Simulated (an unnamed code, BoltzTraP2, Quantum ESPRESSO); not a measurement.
## Quantum ESPRESSO and the unnamed code on the carriers of BN

How far can the band-edge numbers of BN be trusted? Compute them twice, with different programs.

Main program and level: Quantum ESPRESSO 7.5 and the unnamed code; DFT LDA, scalar-relativistic, plane waves, PseudoDojo norm-conserving pseudopotentials.

## Step 1: The structure

It takes space group Fmm2 (No. 42, orthorhombic). The conventional cell has a = 2.490 Å, b = 6.495 Å, c = 4.306 Å, α = 90.00°, β = 90.00°, γ = 90.00°. Nearest to B lie 3 N at 1.44 Å. Nearest to N lie 3 B at 1.44 Å. Farther neighbours and most contacts between anions are not listed. That group holds within 0.01 Å; judged at 0.001 Å it is Cm (No. 8).

## Step 2: Ground state, Quantum ESPRESSO

The self-consistent density of the unstrained cell, on which its band runs build.

The input, scf.in:

```
&CONTROL
  calculation = 'scf'
  prefix      = 'x'
  outdir      = './tmp'
  pseudo_dir  = './pseudo'
  tprnfor     = .true.
  tstress     = .true.
/
&SYSTEM
  ibrav       = 0
  nat         = 2
  ntyp        = 2
  ecutwfc     = 84.0
  occupations = 'fixed'
  nbnd        = 6
/
&ELECTRONS
  conv_thr         = 1.0d-12
  mixing_beta      = 0.7
  electron_maxstep = 100
/
ATOMIC_SPECIES
 B      10.8100  B.upf
 N      14.0070  N.upf
CELL_PARAMETERS angstrom
     2.487321464   -0.002382553    0.002070078
    -1.238464110    2.157076971   -0.001900714
    -0.622002154   -1.079008877    3.247407109
ATOMIC_POSITIONS crystal
 B      0.002546216   0.002246162  -0.006595019
 N      0.336111181   0.668676235   0.993400019
K_POINTS automatic
 10 10 10 0 0 0
```

Launch:

```sh
> OMP_NUM_THREADS=1 mpirun -n 4 pw.x -nk 4 -in scf.in > scf.out
```

What it wrote:

```text
Program PWSCF v.7.5

     This program is part of the open-source Quantum ESPRESSO suite
     for quantum simulation of materials; please cite
         "P. Giannozzi et al., J. Phys.:Condens. Matter 21 395502 (2009);
         "P. Giannozzi et al., J. Phys.:Condens. Matter 29 465901 (2017);
         "P. Giannozzi et al., J. Chem. Phys. 152 154105 (2020);
     in publications or presentations arising from this work. More details at

     G-vector sticks info
     --------------------
     sticks:   dense  smooth     PW     G-vecs:    dense   smooth      PW
     Sum         511     511    187                12245    12245    2503

     Using Slab Decomposition

     bravais-lattice index     =            0
     lattice parameter (alat)  =       4.7004  a.u.
     unit-cell volume          =     117.5176 (a.u.)^3
     number of atoms/cell      =            2
     number of atomic types    =            2
     number of electrons       =         8.00
     number of Kohn-Sham states=            6
     kinetic-energy cutoff     =      84.0000  Ry
     charge density cutoff     =     336.0000  Ry
     scf convergence threshold =      1.0E-12
     mixing beta               =       0.7000
     number of iterations used =            8  plain     mixing
     Exchange-correlation= SLA  PW   NOGX NOGC
                           (   1   4   0   0   0   0   0)

     celldm(1)=   4.700360  celldm(2)=   0.000000  celldm(3)=   0.000000
     celldm(4)=   0.000000  celldm(5)=   0.000000  celldm(6)=   0.000000

     crystal axes: (cart. coord. in units of alat)
               a(1) = (   0.999999  -0.000958   0.000832 )
               a(2) = (  -0.497910   0.867228  -0.000764 )
               a(3) = (  -0.250069  -0.433803   1.305583 )

     reciprocal axes: (cart. coord. in units 2 pi/alat)
               b(1) = (  1.000233  0.574611  0.382507 )
               b(2) = (  0.000786  1.153888  0.383551 )
               b(3) = ( -0.000637  0.000309  0.765922 )

     PseudoPot. # 1 for B  read from file:
     ./pseudo/B.upf
     Pseudo is Norm-conserving + core correction, Zval =  3.0
     Using radial grid of 1498 points,  4 beta functions with:
                l(1) =   0
                l(2) =   0
                l(3) =   1
                l(4) =   1

     PseudoPot. # 2 for N  read from file:
     ./pseudo/N.upf
     Pseudo is Norm-conserving + core correction, Zval =  5.0
     Using radial grid of 1058 points,  4 beta functions with:
                l(1) =   0
                l(2) =   0
                l(3) =   1
                l(4) =   1

     atomic species   valence    mass     pseudopotential
     B                 3.00    10.81000     B ( 1.00)
     N                 5.00    14.00700     N ( 1.00)

     No symmetry found

   Cartesian axes

     site n.     atom                  positions (alat units)
         1        B      tau(   1) = (   0.0030770   0.0048064  -0.0086099  )
         2        N      tau(   2) = (  -0.2452483   0.1486328   1.2967349  )

     number of k points=   504

     Number of k-points >= 100: set verbosity='high' to print them.

     Dense  grid:    12245 G-vectors     FFT dimensions: (  27,  27,  40)

     Initial potential from superposition of free atoms

     starting charge       7.9998, renormalised to       8.0000
     Starting wfcs are    8 randomized atomic wfcs

     per-process dynamical memory:    28.1 Mb

     Self-consistent Calculation

     iteration #  1     ecut=    84.00 Ry     beta= 0.70
     Davidson diagonalization with overlap
     ethr =  1.00E-02,  avg # of iterations =  3.4

     total energy              =     -26.71400302 Ry
     estimated scf accuracy    <       0.38507423 Ry

     iteration #  2     ecut=    84.00 Ry     beta= 0.70
     Davidson diagonalization with overlap
     ethr =  4.81E-03,  avg # of iterations =  2.0

     total energy              =     -26.81277361 Ry
     estimated scf accuracy    <       0.16414273 Ry

     iteration #  3     ecut=    84.00 Ry     beta= 0.70
     Davidson diagonalization with overlap
     ethr =  2.05E-03,  avg # of iterations =  1.5

     total energy              =     -26.84064789 Ry
     estimated scf accuracy    <       0.00187316 Ry

     iteration #  4     ecut=    84.00 Ry     beta= 0.70
     Davidson diagonalization with overlap
     ethr =  2.34E-05,  avg # of iterations =  7.3

     total energy              =     -26.84237178 Ry
     estimated scf accuracy    <       0.00132630 Ry

     iteration #  5     ecut=    84.00 Ry     beta= 0.70
     Davidson diagonalization with overlap
     ethr =  1.66E-05,  avg # of iterations =  1.8

     total energy              =     -26.84259042 Ry
     estimated scf accuracy    <       0.00001255 Ry

     iteration #  6     ecut=    84.00 Ry     beta= 0.70
     Davidson diagonalization with overlap
     c_bands:  1 eigenvalues not converged
     ethr =  1.57E-07,  avg # of iterations =  5.6

     total energy              =     -26.84260476 Ry
     estimated scf accuracy    <       0.00002204 Ry

     iteration #  7     ecut=    84.00 Ry     beta= 0.70
     Davidson diagonalization with overlap
     ethr =  1.57E-07,  avg # of iterations =  2.0

     total energy              =     -26.84260979 Ry
     estimated scf accuracy    <       0.00000022 Ry

     iteration #  8     ecut=    84.00 Ry     beta= 0.70
     Davidson diagonalization with overlap
     ethr =  2.79E-09,  avg # of iterations =  3.6

     total energy              =     -26.84260980 Ry
     estimated scf accuracy    <       0.00000017 Ry

     iteration #  9     ecut=    84.00 Ry     beta= 0.70
     Davidson diagonalization with overlap
     ethr =  2.13E-09,  avg # of iterations =  1.3

     total energy              =     -26.84260982 Ry
     estimated scf accuracy    <       0.00000001 Ry

     iteration # 10     ecut=    84.00 Ry     beta= 0.70
     Davidson diagonalization with overlap
     ethr =  1.59E-10,  avg # of iterations =  3.4

     total energy              =     -26.84260982 Ry
     estimated scf accuracy    <          5.4E-11 Ry

     iteration # 11     ecut=    84.00 Ry     beta= 0.70
     Davidson diagonalization with overlap
     ethr =  6.71E-13,  avg # of iterations =  4.1

     total energy              =     -26.84260982 Ry
     estimated scf accuracy    <          2.4E-10 Ry

     iteration # 12     ecut=    84.00 Ry     beta= 0.70
     Davidson diagonalization with overlap
     ethr =  6.71E-13,  avg # of iterations =  2.0

     total energy              =     -26.84260982 Ry
     estimated scf accuracy    <          2.4E-11 Ry

     iteration # 13     ecut=    84.00 Ry     beta= 0.70
     Davidson diagonalization with overlap
     ethr =  3.01E-13,  avg # of iterations =  2.0

     End of self-consistent calculation

     Number of k-points >= 100: set verbosity='high' to print the bands.

     highest occupied, lowest unoccupied level (ev):     4.9851    8.3324

!    total energy              =     -26.84260982 Ry
     estimated scf accuracy    <          2.0E-13 Ry

     The total energy is the sum of the following terms:
     one-electron contribution =      -7.22873576 Ry
     hartree contribution      =       7.84665007 Ry
     xc contribution           =      -8.63340952 Ry
     ewald contribution        =     -18.82711461 Ry

     convergence has been achieved in  13 iterations

     Forces acting on atoms (cartesian axes, Ry/au):

     atom    1 type  1   force =    -0.00000988    0.00000573    0.00001462
     atom    2 type  2   force =     0.00000988   -0.00000573   -0.00001462

     Total force =     0.000026     Total SCF correction =     0.000000

     Computing stress (Cartesian axis) and pressure

          total   stress  (Ry/bohr**3)                   (kbar)     P=        0.95
   0.00000218  -0.00000004   0.00000041            0.32       -0.01        0.06
  -0.00000004   0.00000214  -0.00000024           -0.01        0.31       -0.03
   0.00000041  -0.00000024   0.00001500            0.06       -0.03        2.21

     Writing all to output data dir ./tmp/x.save/ :
     XML data file, charge density, pseudopotentials, collected wavefunctions

   JOB DONE.
```

Elapsed: 23 s, on 4 MPI ranks of Arm Neoverse V2, shared host; peak memory 0.08 GiB.

This step gave:

| Item | Value |
| --- | --- |
| free energy | -365.2123 eV |
| energy per atom | -182.6062 eV |
| volume per atom | 8.707 Å³ |
| pressure | 0.09467 GPa |
| gap on the ground-state mesh | 3.347 eV |

At this level the gap is 3.35 eV on the k-mesh of the self-consistent run, which can miss the band edges.

## Step 3: Bands over the whole zone, Quantum ESPRESSO

Transport needs the bands over the whole zone. They are solved at fixed density on 8×8×8 points, with empty bands.

The input, nscf.in:

```
&CONTROL
  verbosity = 'high'
  calculation = 'nscf'
  prefix      = 'x'
  outdir      = './tmp'
  pseudo_dir  = './pseudo'
/
&SYSTEM
  nbnd = 12
  ibrav       = 0
  nat         = 2
  ntyp        = 2
  ecutwfc     = 84.0
  occupations = 'fixed'
/
&ELECTRONS
  diago_full_acc = .true.
  diago_thr_init = 1.0d-9
  conv_thr         = 1.0d-12
  mixing_beta      = 0.7
  electron_maxstep = 100
/
ATOMIC_SPECIES
 B      10.8100  B.upf
 N      14.0070  N.upf
CELL_PARAMETERS angstrom
     2.487321464   -0.002382553    0.002070078
    -1.238464110    2.157076971   -0.001900714
    -0.622002154   -1.079008877    3.247407109
ATOMIC_POSITIONS crystal
 B      0.002546216   0.002246162  -0.006595019
 N      0.336111181   0.668676235   0.993400019
K_POINTS automatic
 8 8 8 0 0 0
```

Launch:

```sh
> OMP_NUM_THREADS=1 mpirun -n 4 pw.x -nk 4 -in nscf.in > nscf.out
```

What it wrote:

```text
[banner, memory and clock lines left out]
Program PWSCF v.7.5

     Atomic positions and unit cell read from directory:
     ./tmp/x.save/

     G-vector sticks info

     bravais-lattice index     =            0
     lattice parameter (alat)  =       4.7004  a.u.
     unit-cell volume          =     117.5176 (a.u.)^3
     number of atoms/cell      =            2
     number of atomic types    =            2
     number of electrons       =         8.00
     number of Kohn-Sham states=           12
     kinetic-energy cutoff     =      84.0000  Ry
     charge density cutoff     =     336.0000  Ry
     Exchange-correlation= SLA  PW   NOGX NOGC
                           (   1   4   0   0   0   0   0)

     celldm(1)=   4.700360  celldm(2)=   0.000000  celldm(3)=   0.000000
     celldm(4)=   0.000000  celldm(5)=   0.000000  celldm(6)=   0.000000

     crystal axes: (cart. coord. in units of alat)
               a(1) = (   0.999999  -0.000958   0.000832 )
               a(2) = (  -0.497910   0.867228  -0.000764 )
               a(3) = (  -0.250069  -0.433803   1.305583 )

     reciprocal axes: (cart. coord. in units 2 pi/alat)
               b(1) = (  1.000233  0.574611  0.382507 )
               b(2) = (  0.000786  1.153888  0.383551 )
               b(3) = ( -0.000637  0.000309  0.765922 )

     PseudoPot. # 1 for B  read from file:
     ./pseudo/B.upf
     Pseudo is Norm-conserving + core correction, Zval =  3.0
     Using radial grid of 1498 points,  4 beta functions with:
                l(1) =   0
                l(2) =   0
                l(3) =   1
                l(4) =   1

     PseudoPot. # 2 for N  read from file:
     ./pseudo/N.upf
     Pseudo is Norm-conserving + core correction, Zval =  5.0
     Using radial grid of 1058 points,  4 beta functions with:
                l(1) =   0
                l(2) =   0
                l(3) =   1
                l(4) =   1

     atomic species   valence    mass     pseudopotential
     B                 3.00    10.81000     B ( 1.00)
     N                 5.00    14.00700     N ( 1.00)

     No symmetry found

   Cartesian axes

     site n.     atom                  positions (alat units)
         1        B      tau(   1) = (   0.0030770   0.0048064  -0.0086099  )
         2        N      tau(   2) = (  -0.2452483   0.1486328   1.2967349  )

   Crystallographic axes

     site n.     atom                  positions (cryst. coord.)
         1        B      tau(   1) = (  0.0025462  0.0022462 -0.0065950  )
         2        N      tau(   2) = (  0.3361112  0.6686762  0.9934000  )

     number of k points=   260
                       cart. coord. in units 2pi/alat
        k(    1) = (   0.0000000   0.0000000   0.0000000), wk =   0.0039062
        k(    2) = (  -0.0000796   0.0000386   0.0957403), wk =   0.0078125
        k(    3) = (  -0.0001593   0.0000773   0.1914805), wk =   0.0078125
        k(    4) = (  -0.0002389   0.0001159   0.2872208), wk =   0.0078125
        k(    5) = (   0.0003186  -0.0001545  -0.3829610), wk =   0.0039062
        k(    6) = (   0.0000983   0.1442360   0.0479438), wk =   0.0078125
        [...]

                       cryst. coord.
        k(    1) = (   0.0000000   0.0000000   0.0000000), wk =   0.0039062
        k(    2) = (  -0.0000000  -0.0000000   0.1250000), wk =   0.0078125
        k(    3) = (  -0.0000000  -0.0000000   0.2500000), wk =   0.0078125
        k(    4) = (  -0.0000000   0.0000000   0.3750000), wk =   0.0078125
        k(    5) = (   0.0000000   0.0000000  -0.5000000), wk =   0.0039062
        k(    6) = (  -0.0000000   0.1250000  -0.0000000), wk =   0.0078125
        [...]

     Dense  grid:    12245 G-vectors     FFT dimensions: (  27,  27,  40)

     Dynamical RAM for                 wfc:       0.28 MB

     Dynamical RAM for     wfc (w. buffer):       0.28 MB

     Dynamical RAM for           str. fact:       0.37 MB

     Dynamical RAM for           local pot:       0.00 MB

     Dynamical RAM for          nlocal pot:       0.37 MB

     Dynamical RAM for                qrad:       0.84 MB

     Dynamical RAM for          rho,v,vnew:       1.23 MB

     Dynamical RAM for           G-vectors:       0.79 MB

     Dynamical RAM for          h,s,v(r/c):       0.03 MB

     Dynamical RAM for          <psi|beta>:       0.00 MB

     Dynamical RAM for                 psi:       0.56 MB

     Dynamical RAM for                hpsi:       0.56 MB

     Dynamical RAM for      wfcinit/wfcrot:       0.56 MB

     The potential is recalculated from file :
     ./tmp/x.save/charge-density

     Starting wfcs are    8 randomized atomic wfcs +    4 random wfcs

     Band Structure Calculation
     Davidson diagonalization with overlap

     Computing kpt #:     1  of    65 on this pool

     Computing kpt #:     2  of    65 on this pool

     Computing kpt #:     3  of    65 on this pool

     Computing kpt #:     4  of    65 on this pool

     Computing kpt #:     5  of    65 on this pool

     Computing kpt #:     6  of    65 on this pool

     Computing kpt #:     7  of    65 on this pool

     Computing kpt #:     8  of    65 on this pool

     Computing kpt #:     9  of    65 on this pool

     Computing kpt #:    10  of    65 on this pool

     Computing kpt #:    11  of    65 on this pool

     Computing kpt #:    12  of    65 on this pool

     Computing kpt #:    13  of    65 on this pool

     Computing kpt #:    14  of    65 on this pool

     Computing kpt #:    15  of    65 on this pool

     Computing kpt #:    16  of    65 on this pool

[...]
Computing kpt #:    58  of    65 on this pool

     Computing kpt #:    59  of    65 on this pool

     Computing kpt #:    60  of    65 on this pool

     Computing kpt #:    61  of    65 on this pool

     Computing kpt #:    62  of    65 on this pool

     Computing kpt #:    63  of    65 on this pool

     Computing kpt #:    64  of    65 on this pool

     Computing kpt #:    65  of    65 on this pool

     ethr =  1.00E-09,  avg # of iterations = 27.4

     End of band structure calculation

          k = 0.0000 0.0000 0.0000 (  1541 PWs)   bands (ev):

   -12.9241   0.7004   3.4941   3.4981   9.9120  16.5207  16.6453  18.0215
    20.0647  30.6138  32.9976  33.3334

          k =-0.0001 0.0000 0.0957 (  1514 PWs)   bands (ev):

   -12.8738   0.2563   3.4908   3.4965  10.6716  16.5273  16.6160  18.0045
    20.1464  30.4517  32.8566  33.6896

          k =-0.0002 0.0001 0.1915 (  1506 PWs)   bands (ev):

   -12.7479  -0.6539   3.4733   3.5022  12.4389  16.5441  16.5462  17.9367
    20.4367  30.0586  31.7036  34.7358

          k =-0.0002 0.0001 0.2872 (  1500 PWs)   bands (ev):

   -12.6147  -1.4236   3.4560   3.5078  14.2571  16.4781  16.5622  17.7939
    21.0164  28.7954  30.6144  34.5421

     [... levels at further points cut ...]
          k =-0.5002-0.8644-0.7660 (  1534 PWs)   bands (ev):

    -9.4521  -3.9548   0.5597   3.1577   8.3324  14.9792  19.6795  24.1569
    25.7014  26.5898  31.0735  31.6830

     highest occupied, lowest unoccupied level (ev):     5.0784    8.3324

     XML data file, pseudopotentials, collected wavefunctions
```

It took 9.5 s on 4 MPI ranks; peak memory 0.09 GiB; 38 s of CPU time.

Numbers from this step:

```
gap on the band mesh : 3.254 eV
```

(Continued in part 2 of 4.)

[Launcher and loader lines and one remark on files are left out of these logs.]

[Logs are printed without paths, hosts, clocks, repeated set-up lines and the standing remarks that a program may print on its own settings, such as how far it seeks lower states.]

[Hosts, paths, dates, database ids (printed as entryN), source tags and the programs' standing remarks are cut or masked in the printed files.]
